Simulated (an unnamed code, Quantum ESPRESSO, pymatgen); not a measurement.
## CaMoO4 (powellite): relaxed cells against the measured structure

A determination of CaMoO4 (powellite) (doi:10.2465/jmps.220901, 2023; from the Crystallography Open Database) has the symmetry I4_1/a by its coordinates and, in the standard setting, a = 5.2236 Å, c = 11.4285 Å, at 298 K. Of 1 other database entry left by a screen for date, conditions and known doubts (one for each paper, copies merged, outliers from papers on other subjects dropped), 1 agrees within 0.3 % on the edges; its volume differs by -0.1 %. The database also has entries of this formula in C2/c, which weren't examined. The calculations give a static lattice, without the thermal and zero-point expansion that the measured cell holds, so a cell somewhat smaller than measured can be the better one. How near does each level of theory come, and at what cost?

Calculated with the unnamed code; plane-wave DFT, scalar-relativistic, without spin-orbit coupling; levels PBEsol, LDA and PBEsol-D3(BJ), program as each step says.

## 1. The starting structure

The structure is tetragonal, space group I4_1/a (No. 88). The conventional cell has a = 5.224 Å, b = 5.224 Å, c = 11.428 Å, α = 90.00°, β = 90.00°, γ = 90.00°. Nearest to Ca lie 8 O at 2.44 to 2.47 Å. Nearest to Mo lie 4 O at 1.77 Å. Nearest to O lie 1 Mo at 1.77 Å and 2 Ca at 2.44 to 2.47 Å. Farther neighbours and most contacts between anions are not listed.

## 2. PBEsol, the base run

The work starts with PBEsol at the base settings of this series. The cutoff is 420 eV.

Contents of input.yaml:

```yaml
crystal:
  lattice:
    - [-2.6118, 2.6118, 5.71425]
    - [2.6118, -2.6118, 5.71425]
    - [2.6118, 2.6118, -5.71425]
  atoms:
    - { symbol: Ca, position: [0.75, 0.25, 0.5] }
    - { symbol: Ca, position: [0.0, 0.0, 0.0] }
    - { symbol: Mo, position: [0.25, 0.75, 0.5] }
    - { symbol: Mo, position: [0.5, 0.5, 0.0] }
    - { symbol: O, position: [0.57776, 0.98246, 0.89142] }
    - { symbol: O, position: [0.73246, 0.34104, 0.9047] }
    - { symbol: O, position: [0.09104, 0.68634, 0.10858] }
    - { symbol: O, position: [0.43634, 0.82776, 0.0953] }
    - { symbol: O, position: [0.17224, 0.26754, 0.60858] }
    - { symbol: O, position: [0.01754, 0.90896, 0.5953] }
    - { symbol: O, position: [0.65896, 0.56366, 0.39142] }
    - { symbol: O, position: [0.31366, 0.42224, 0.4047] }
kpoints:
  mp_grid: { grid: [7, 7, 7] }
scf:
  occupations: { method: fermi_dirac, width: 0.05 }
hamiltonian:
  xc: pbesol
  pseudopotentials: { kind: paw }
relax:
  f_tol: 0.01
  max_steps: 60
  cell: { stress_tol: 0.02 }
output:
  forces: true
  stress: true
  write_density: true
  write_potential: true
  elf: true
  volumetric_format: npy
```

On the command line:

```console
$ dft run input.yaml --threads 4 --pin off --max-ram 8192MiB --backend cpu --events-out ev --progress --plain --runs-dir out
```

Numbers of over 12 decimals in the logs are rounded to 6 here.

Output:

```text
Engine: dft, aarch64-unknown-linux-gnu
Pseudopotentials: kind: paw
Pseudopotential: Ca, paw, valence charge 10, recommended cutoff 420 eV (normal), Ca.paw
Pseudopotential: Mo, paw, valence charge 14, recommended cutoff 420 eV (normal), Mo.paw
Pseudopotential: O, paw, valence charge 6, recommended cutoff 420 eV (normal), O.paw
Functional definition: PBEsol
  exchange = pbesol_x
  correlation = pbesol_c
Crystal: 12 atoms, lattice volume = 155.919 Å³
Basis set: ecut = 420 eV, 3067 PW (Γ), exchange–correlation on 96×96×96 points (8 copies of the dense FFT grid, shifted against one another)
Bands: 60, of which v1, the nominal top of the filled ones, is band 48 counted from 1 (47 counted from 0)
Symmetry: 8 space group operations
Space group: I41/a (ITA 88), of the structure as read, at distance tolerance 5.4e-5 Å
k-points: 52 of 343
Non-local potential: Ca, projectors of the file, l = 0: 3, l = 1: 2, l = 2: 2
Non-local potential: Mo, projectors of the file, l = 0: 3, l = 1: 2, l = 2: 2, l = 3: 1
Non-local potential: O, projectors of the file, l = 0: 2, l = 1: 2, l = 2: 1
PAW form: soft (Blöchl's): semilocal exchange-correlation on the pseudo side does not see the compensation charge
PAW frozen core: Ca, regenerated for the run's functional, and the local potential with it (the file was generated under x = pbe(κ = 0.804, μ = 0.219515), c = pbe(β = 0.066725))
PAW frozen core: Mo, regenerated for the run's functional, and the local potential with it (the file was generated under x = pbe(κ = 0.804, μ = 0.219515), c = pbe(β = 0.066725))
PAW frozen core: O, regenerated for the run's functional, and the local potential with it (the file was generated under x = pbe(κ = 0.804, μ = 0.219515), c = pbe(β = 0.066725))
PAW one-centre angular grid: Ca, 110 points (default); XC on 64 Gauss nodes
PAW one-centre angular grid: Mo, 590 points (default); XC on 64 Gauss nodes
PAW one-centre angular grid: O, 110 points (default); XC on 64 Gauss nodes
Initial density: superposition of atomic densities (neutral atoms: chi_scale 0, normalization atom), corrected by the library's trained network
Initial wavefunctions: pseudopotential atomic-orbital guess
Functional: x = pbesol(κ = 0.804, μ = 0.123457), c = pbesol(β = 0.046)
SCF iter   1: F=—  HF=-17879.832766 eV  |F-HF|=—  |Δ(HF+E_count)|=         —  Δρ=1.55e-2  dr2=3.20e-1  ethr=1.77e-3  ⟨swp⟩=7.5  Hψ=13051  notcnv=0  defer=56
preconditioner: auto → Resta (q_TF=auto, 2.516 Å⁻¹)  ε∞=4.8  [insulator: Δε(μ)=3.299 eV  Ē_g=13.287 eV  σ=0.050 eV  W_gap=1.00  n_scr=36 (ndim 8)  ℏωp=25.9 eV  f_vac=0.040  D(μ)=0.00/eV (n_scr^D=0)  ε∞_Penn≈4.8]
SCF iter   2: F=—  HF=-17879.775509 eV  |F-HF|=—  |Δ(HF+E_count)|=   5.73e-2  Δρ=6.25e-3  dr2=7.79e-2  ethr=3.34e-4  ⟨swp⟩=2.0  Hψ=5370  notcnv=0  defer=416
SCF iter   3: F=—  HF=-17879.762224 eV  |F-HF|=—  |Δ(HF+E_count)|=   1.33e-2  Δρ=1.71e-3  dr2=4.32e-3  ethr=8.12e-5  ⟨swp⟩=2.0  Hψ=4158  notcnv=0  defer=416
SCF iter   4: F=—  HF=-17879.761681 eV  |F-HF|=—  |Δ(HF+E_count)|=   5.43e-4  Δρ=4.88e-4  dr2=2.82e-4  ethr=4.50e-6  ⟨swp⟩=2.4  Hψ=4359  notcnv=0  defer=416
SCF iter   5: F=—  HF=-17879.761795 eV  |F-HF|=—  |Δ(HF+E_count)|=   1.14e-4  Δρ=7.25e-5  dr2=9.29e-6  ethr=2.94e-7  ⟨swp⟩=2.8  Hψ=5266  notcnv=0  defer=416
SCF iter   6: F=—  HF=-17879.761731 eV  |F-HF|=—  |Δ(HF+E_count)|=   6.42e-5  Δρ=1.96e-5  dr2=6.38e-7  ethr=9.68e-9  ⟨swp⟩=2.1  Hψ=3978  notcnv=0  defer=416
SCF iter   7: F=-17879.761732 eV  HF=-17879.761732 eV  |F-HF|=3.97e-8  |Δ(HF+E_count)|=   1.30e-6  Δρ=3.98e-6  dr2=3.09e-8  ethr=1.04e-10  ⟨swp⟩=8.1  Hψ=18943  notcnv=0
SCF 1 converged in 7 iterations: F = -17879.761732 eV  dr2 = 3.09e-8
  greatest PAW one-centre occupation: 0.999 electrons in one spin orbital (limit 2), on the Mo atom at site 3 (counted from 0), in its partial waves of l = 0
relax step   1: F+E_penalty+E_count = -17879.76173198 eV  Δ(F+E_penalty+E_count) = +0.000e0 eV  max|allowed force component| = 1.690e-1 eV/Å  Δτ_max = 0.0000 Å  P = -0.273 GPa  Ω = 155.919 Å³  (7 SCF iters, dr2 threshold 1.00e-7 eV, accepted)
[...]
relax step   2: F+E_penalty+E_count = -17879.79081108 eV  Δ(F+E_penalty+E_count) = -2.908e-2 eV  max|allowed force component| = 3.376e-2 eV/Å  Δτ_max = 0.0217 Å  P = +0.417 GPa  Ω = 153.045 Å³  energy of the carried Pulay correction = +1.170e-2 eV  (6 SCF iters, dr2 threshold 1.20e-6 eV, accepted)
[...]
relax step   3: F+E_penalty+E_count = -17879.78988863 eV  Δ(F+E_penalty+E_count) = +9.225e-4 eV  max|allowed force component| = 6.670e-3 eV/Å  Δτ_max = 0.0031 Å  P = -0.084 GPa  Ω = 153.405 Å³  energy of the carried Pulay correction = +1.022e-2 eV  (5 SCF iters, dr2 threshold 6.40e-7 eV, accepted)
[...]
relax step   4: F+E_penalty+E_count = -17879.79014859 eV  Δ(F+E_penalty+E_count) = -2.600e-4 eV  max|allowed force component| = 2.159e-3 eV/Å  Δτ_max = 0.0016 Å  P = -0.010 GPa  Ω = 153.354 Å³  energy of the carried Pulay correction = +1.043e-2 eV  (5 SCF iters, dr2 threshold 3.21e-8 eV, accepted)
[...]
relax step   5: F+E_penalty+E_count = -17879.78051593 eV  Δ(F+E_penalty+E_count) = +9.633e-3 eV  max|allowed force component| = 2.360e-3 eV/Å  Δτ_max = 0.0000 Å  P = -0.122 GPa  Ω = 153.354 Å³  stress off target by 1.58e-1 GPa  SCF on the basis re-selected at this cell (its energy is not comparable with the rows above)  (6 SCF iters)
[...]
relax step   6: F+E_penalty+E_count = -17879.78151680 eV  Δ(F+E_penalty+E_count) = -1.001e-3 eV  max|allowed force component| = 2.341e-3 eV/Å  Δτ_max = 0.0015 Å  P = +0.014 GPa  Ω = 153.132 Å³  energy of the carried Pulay correction = +9.108e-4 eV  (5 SCF iters, dr2 threshold 6.20e-8 eV, accepted)
[...]
relax step   7: F+E_penalty+E_count = -17879.78075435 eV  Δ(F+E_penalty+E_count) = +7.624e-4 eV  max|allowed force component| = 2.334e-3 eV/Å  Δτ_max = 0.0000 Å  P = +0.009 GPa  Ω = 153.132 Å³  stress off target by 1.21e-2 GPa  SCF on the basis re-selected at this cell (its energy is not comparable with the rows above)  (6 SCF iters)
basis re-selected at this cell: Δ(F+E_penalty+E_count) = +7.624e-4 eV, ΔP = -0.005 GPa vs the last step (what re-selecting the basis moved, of the pressure what is left beyond the Pulay correction that the steps carried, after the strain that the cell walked since its last selection, with what the two solves' SCF thresholds leave and, on support functions, any second-order correction that the steps lacked; it is no m [...]
SCF converged after 6 iterations
Free energy (F): -17879.780754 eV
Harris-Foulkes:  -17879.780754 eV  (|F-HF|=0.00e0)
Internal energy: -17879.780754 eV  (E = F + TS)
E sigma→0 (E₀):  -17879.780754 eV
Fermi energy:    8.823114 eV
--- Per-component energies (eV) ---
  E_band       = -724.521368
  E_kinetic    = 2828.872192
  E_local      = -6717.515719  (includes V_loc(G=0)·N_el)
  E_nonlocal   = 799.909983
  E_hartree    = 2303.903367
  E_xc         = -1216.591482
  E_vxc        = -1541.636758  (∫ρ·V_xc dr)
  E_paw        = -9176.999327  (= ΣΔE_a)
  E_vpaw       = -701.977435  (= ΣTr[D̂ρ^β])
  E_aug_tail   = 0.019735  (compensation charges beyond the density's cutoff)
  E_ewald      = -6702.317995
  E_core_change = 0.938491  (= ΣΔE_core)
  E_smearing   = -0.000000  (= −TS)
  E_closure    = 0.000000  (closes the sum)
  Σ components = -17879.780754   (vs F -17879.780754, Δ=0.00e0)
--- Forces (eV/Å), atoms counted from 1 ---
  atom   1  Ca     0.00000000     0.00000000     0.00000000
  atom   2  Ca     0.00000000     0.00000000     0.00000000
  atom   3  Mo     0.00000000    -0.00000000     0.00000000
  atom   4  Mo     0.00000000     0.00000000     0.00000000
  atom   5  O      0.00026443     0.00190458     0.00233404
  atom   6  O     -0.00190458     0.00026443     0.00233404
  atom   7  O     -0.00026443    -0.00190458     0.00233404
  atom   8  O      0.00190458    -0.00026443     0.00233404
  atom   9  O     -0.00026443    -0.00190458    -0.00233404
  atom  10  O      0.00190458    -0.00026443    -0.00233404
  atom  11  O      0.00026443     0.00190458    -0.00233404
  atom  12  O     -0.00190458     0.00026443    -0.00233404
  max |Σ_I F_I| component: 3.47e-18 eV/Å
--- Stress (GPa, compression-positive) ---
        0.012073      -0.000000       0.000000
        0.000000       0.012073       0.000000
        0.000000       0.000000       0.003032
  P = ⅓ Tr σ = 0.0091 GPa (0.091 kbar)
--- Band table (eV; the first three rows and the last of 52) ---
  k-point 0: bands = [... 44 lower, 6.4397, 6.7696, 7.1078, 7.1078, 10.4845, 10.9030, 11.2133, 11.2807, ... 8 higher]
  k-point 1: bands = [... 44 lower, 6.5040, 6.7271, 6.9111, 7.0352, 10.5740, 10.9637, 11.2100, 11.2994, ... 8 higher]
  k-point 2: bands = [... 44 lower, 6.4507, 6.6047, 6.6911, 6.8829, 10.7039, 11.0264, 11.1105, 11.3780, ... 8 higher]
  k-point 51: bands = [... 44 lower, 6.6435, 6.7032, 6.9821, 7.0440, 10.7411, 10.7582, 10.9737, 10.9982, ... 8 higher]
--- Relaxed structure (5 steps of the walk, 5 accepted, 2 SCFs on fresh bases) ---
  F+E_penalty+E_count = -17879.78075435 eV   max|allowed force component| = 2.334e-3 eV/Å   (the final SCF, on the basis selected at the relaxed cell)
  cell:  # Å, volume = 153.1321 Å³
    - [-2.602328, 2.602328, 5.653040]
    - [2.602328, -2.602328, 5.653040]
    - [2.602328, 2.602328, -5.653040]
  atoms:
    - { symbol: Ca, position: [0.75, 0.250000, 0.5] }
    - { symbol: Ca, position: [0, -1.0511357993852611e-19, 0] }
    - { symbol: Mo, position: [0.250000, 0.75, 0.5] }
    - { symbol: Mo, position: [0.5, 0.5, 0] }
    - { symbol: O, position: [0.578576, 0.987530, 0.894982] }
    - { symbol: O, position: [0.737530, 0.342547, 0.908954] }
    - { symbol: O, position: [0.092547, 0.683593, 0.105018] }
    - { symbol: O, position: [0.433593, 0.828576, 0.091046] }
    - { symbol: O, position: [0.171424, 0.262470, 0.605018] }
    - { symbol: O, position: [0.012470, 0.907453, 0.591046] }
    - { symbol: O, position: [0.657453, 0.566407, 0.394982] }
    - { symbol: O, position: [0.316407, 0.421424, 0.408954] }
```

Wall time 51 s (4 threads of Arm Neoverse V1, shared host); peak memory 0.8 GiB; 3.3 min of CPU time.

The PAW files were generated with PBE; the program regenerates their frozen core and local potential for this functional.

Step by step:

```csv
step,energy less that of the first step (eV),largest force component (eV/Å),pressure (GPa),volume (Å³)
1,0.0000,0.1690,-0.27,155.92
2,-0.0291,0.0338,0.42,153.04
3,-0.0282,0.0067,-0.08,153.40
4,-0.0284,0.0022,-0.01,153.35
5*,-0.0188,0.0024,-0.12,153.35
6,-0.0198,0.0023,0.01,153.13
7*,-0.0190,0.0023,0.01,153.13
```

Relaxation steps marked * repeat the geometry before them on a plane-wave basis chosen anew for their cell, so energy and pressure can jump there.

Forces are held to the 8 operations that the run works with; a distortion that breaks them can't arise in this run.

```
conventional cell, symmetrised  before   after  change
                         a (Å)   5.224   5.205  -0.4 %
                         b (Å)   5.224   5.205  -0.4 %
                         c (Å)  11.428  11.306  -1.1 %
              volume (Å³/atom)   12.99   12.76  -1.8 %
```

The atoms that moved most (Å, as changes of fractional coordinates times the final cell):

```
atom      dx      dy      dz  length
 O11   0.020  -0.002  -0.013   0.024
  O8  -0.002  -0.020   0.013   0.024
 O12   0.002   0.020  -0.013   0.024
 O10  -0.002  -0.020  -0.013   0.024
  O9  -0.020   0.002  -0.013   0.024
  O7  -0.020   0.002   0.013   0.024
  O5   0.020  -0.002   0.013   0.024
  O6   0.002   0.020   0.013   0.024
```

Final coordinates:

```xyz
12
Lattice="-2.6023 2.6023 5.6530 2.6023 -2.6023 5.6530 2.6023 2.6023 -5.6530" Properties=species:S:1:pos:R:3 pbc="T T T"
Ca    0.0000    2.6023    2.8265
Ca    0.0000    0.0000    0.0000
Mo    2.6023    0.0000    2.8265
Mo    0.0000    0.0000    5.6530
O     3.3933    1.2648    3.7939
O     1.3375    3.3933    0.9674
O     1.8114   -1.2648    3.7939
O     1.2648   -0.7909    6.6204
O     1.8114    1.3375   -0.9674
O     3.8671   -0.7909    1.8592
O     0.7909    1.2648    4.6857
O     1.3375    0.7909    1.8592
```

Conventional cell: a = 5.2047 Å (-0.36 %), c = 11.3061 Å (-1.07 %); volume 12.761 Å³ an atom.

PBEsol: volume error -1.8 %.

Electrostatic potential energy in the ac plane of the conventional cell at fractional y = 0.000, with atoms of Ca and Mo within 0.2 Å of it. With pseudopotentials it is smooth inside the atoms' cores, unlike the true potential.

Ten even steps from '0' (-62 eV) to '9' (14 eV), each cell a mean:
```
13799999999852
67899999999986
99999999999999
99999988899999
99998754689999
99998410379999
99998521379999
99999866789999
99999999999999
78999999999988
24799999999863
01589999999720
01689999999730
46899999999875
89999999999998
99999887899999
99998632479999
99997200158999
99997300168999
99998754689999
99999988999999
88999999999998
46899999999875
03799999999841
```
Columns run along a (5.2 Å; values clipped at the 3rd and 97th percentile), rows up along c (11.3 Å), edges of the conventional cell, whose origin can differ from the input's. Atoms in or near the plane, at fractional coordinates: Ca at (0.50, 0.75), Ca at (0.00, 0.00), Mo at (0.50, 0.25), Mo at (0.00, 0.50).

ELF in the ac plane of the conventional cell at fractional y = 0.000, with atoms of Ca and Mo within 0.2 Å of it. It is the smooth field of the valence electrons, not physical close to the nuclei.

Values, 24 rows by 14 columns, each cell a mean:
```
0.83 0.83 0.54 0.08 0.04 0.06 0.03 0.02 0.04 0.05 0.03 0.28 0.77 0.84
0.65 0.49 0.17 0.04 0.08 0.10 0.04 0.03 0.07 0.10 0.05 0.07 0.34 0.60
0.10 0.06 0.04 0.03 0.05 0.06 0.04 0.03 0.05 0.07 0.05 0.04 0.05 0.09
0.03 0.06 0.08 0.05 0.03 0.09 0.21 0.24 0.14 0.05 0.04 0.08 0.09 0.04
0.03 0.07 0.10 0.05 0.14 0.54 0.77 0.80 0.68 0.28 0.04 0.07 0.09 0.04
0.02 0.03 0.04 0.03 0.35 0.80 0.82 0.79 0.85 0.61 0.09 0.03 0.03 0.02
0.01 0.01 0.02 0.02 0.27 0.76 0.84 0.82 0.82 0.53 0.07 0.02 0.02 0.01
0.03 0.06 0.11 0.12 0.09 0.31 0.60 0.66 0.46 0.17 0.12 0.14 0.10 0.04
0.09 0.23 0.43 0.51 0.39 0.17 0.08 0.09 0.12 0.31 0.48 0.48 0.33 0.13
0.18 0.27 0.54 0.72 0.69 0.46 0.10 0.04 0.28 0.61 0.72 0.64 0.37 0.19
0.62 0.46 0.38 0.60 0.64 0.44 0.10 0.04 0.28 0.59 0.65 0.46 0.38 0.57
0.50 0.67 0.38 0.27 0.33 0.21 0.05 0.02 0.12 0.28 0.31 0.26 0.59 0.61
0.63 0.70 0.35 0.11 0.09 0.04 0.01 0.01 0.03 0.06 0.10 0.19 0.59 0.70
0.48 0.35 0.17 0.10 0.06 0.03 0.03 0.03 0.03 0.05 0.08 0.12 0.25 0.44
0.11 0.12 0.12 0.08 0.07 0.09 0.08 0.08 0.09 0.09 0.07 0.11 0.13 0.11
0.06 0.06 0.06 0.07 0.12 0.15 0.18 0.18 0.15 0.13 0.10 0.07 0.07 0.06
0.02 0.02 0.04 0.08 0.14 0.39 0.61 0.63 0.50 0.21 0.10 0.06 0.03 0.02
0.01 0.05 0.12 0.14 0.22 0.63 0.63 0.52 0.72 0.39 0.14 0.13 0.07 0.02
0.03 0.19 0.42 0.45 0.31 0.52 0.65 0.61 0.63 0.35 0.38 0.46 0.29 0.06
0.05 0.31 0.63 0.71 0.56 0.34 0.41 0.46 0.34 0.43 0.68 0.69 0.48 0.11
0.04 0.22 0.55 0.69 0.63 0.40 0.16 0.12 0.27 0.54 0.67 0.62 0.37 0.08
0.24 0.14 0.17 0.32 0.35 0.24 0.10 0.07 0.17 0.32 0.36 0.26 0.15 0.20
0.79 0.65 0.26 0.05 0.06 0.04 0.02 0.02 0.04 0.06 0.06 0.14 0.50 0.76
0.80 0.85 0.61 0.09 0.02 0.02 0.01 0.01 0.01 0.01 0.03 0.35 0.80 0.82
```
Columns run along a (5.2 Å), rows up along c (11.3 Å), edges of the conventional cell, whose origin can differ from the input's. Atoms in or near the plane, at fractional coordinates: Ca at (0.50, 0.75), Ca at (0.00, 0.00), Mo at (0.50, 0.25), Mo at (0.00, 0.50).

## 3. PBEsol, varied settings

The next run changes the settings shown in the input. The cutoff is 550 eV.

Edit input.yaml of step 2 so:

```diff
@@ -32,5 +32,3 @@
   stress: true
-  write_density: true
-  write_potential: true
-  elf: true
-  volumetric_format: npy
+basis:
+  ecutwfc: "550 eV"
```

Output:

```text
[...]
Crystal: 12 atoms, lattice volume = 155.919 Å³
Basis set: ecut = 550 eV, 4505 PW (Γ), exchange–correlation on 108×108×108 points (8 copies of the dense FFT grid, shifted against one another)
Bands: 60, of which v1, the nominal top of the filled ones, is band 48 counted from 1 (47 counted from 0)
Symmetry: 8 space group operations
[...]
k-points: 52 of 343
[...]
- { symbol: O, position: [0.578645, 0.987448, 0.894980] }
    - { symbol: O, position: [0.737448, 0.342468, 0.908803] }
    - { symbol: O, position: [0.092468, 0.683665, 0.105020] }
    - { symbol: O, position: [0.433665, 0.828645, 0.091197] }
    - { symbol: O, position: [0.171355, 0.262552, 0.605020] }
    - { symbol: O, position: [0.012552, 0.907532, 0.591197] }
    - { symbol: O, position: [0.657532, 0.566335, 0.394980] }
    - { symbol: O, position: [0.316335, 0.421355, 0.408803] }
[key lines of the parts left out:]
SCF converged after 5 iterations
Free energy (F): -17879.830231 eV
Fermi energy:    8.822272 eV
P = ⅓ Tr σ = -0.0129 GPa (-0.129 kbar)
```

Run time: 48 s. Hardware: 4 threads; peak memory 1 GiB; 3.1 min of CPU time.

Conventional cell: a = 5.2046 Å (-0.36 %), c = 11.3072 Å (-1.06 %); volume 12.762 Å³ an atom.

PBEsol, varied settings: volume error -1.8 %, against -1.8 % for PBEsol; the edges move by 0.01 % at most.

## 4. LDA

LDA binds too strongly as a rule, so it should give a small cell.

Edit input.yaml of step 3 so:

```diff
@@ -23,3 +23,3 @@
 hamiltonian:
-  xc: pbesol
+  xc: lda
   pseudopotentials: { kind: paw }
@@ -32,3 +32 @@
   stress: true
-basis:
-  ecutwfc: "550 eV"
```

Output:

```text
[...]
Crystal: 12 atoms, lattice volume = 155.919 Å³
Basis set: ecut = 420 eV, 3067 PW (Γ)
Bands: 60, of which v1, the nominal top of the filled ones, is band 48 counted from 1 (47 counted from 0)
Symmetry: 8 space group operations
[...]
k-points: 52 of 343
[...]
- { symbol: O, position: [0.579577, 0.995065, 0.900207] }
    - { symbol: O, position: [0.745065, 0.344858, 0.915487] }
    - { symbol: O, position: [0.094858, 0.679371, 0.099793] }
    - { symbol: O, position: [0.429371, 0.829577, 0.084513] }
    - { symbol: O, position: [0.170423, 0.254935, 0.599793] }
    - { symbol: O, position: [0.00493539, 0.905142, 0.584513] }
    - { symbol: O, position: [0.655142, 0.570629, 0.400207] }
    - { symbol: O, position: [0.320629, 0.420423, 0.415487] }
[key lines of the parts left out:]
SCF converged after 5 iterations
Free energy (F): -17683.973400 eV
Fermi energy:    9.222217 eV
P = ⅓ Tr σ = -0.0008 GPa (-0.008 kbar)
```

It took 64 s on 4 threads; peak memory 0.75 GiB.

Conventional cell: a = 5.1351 Å (-1.69 %), c = 11.0622 Å (-3.21 %); volume 12.154 Å³ an atom.

LDA: volume error -6.5 %, against -1.8 % for PBEsol; the edges move by 2.16 % at most.

[end of part 1 of 2]

[Logs are printed without paths, hosts, clocks, repeated set-up lines and the standing remarks that a program may print on its own settings, such as how far it seeks lower states.]

[Hosts, paths, dates, database ids (printed as entryN), source tags and the programs' standing remarks are cut or masked in the printed files.]

[Quantum ESPRESSO's closing line is left out.]

[This study's Quantum ESPRESSO runs used version 7.5.]
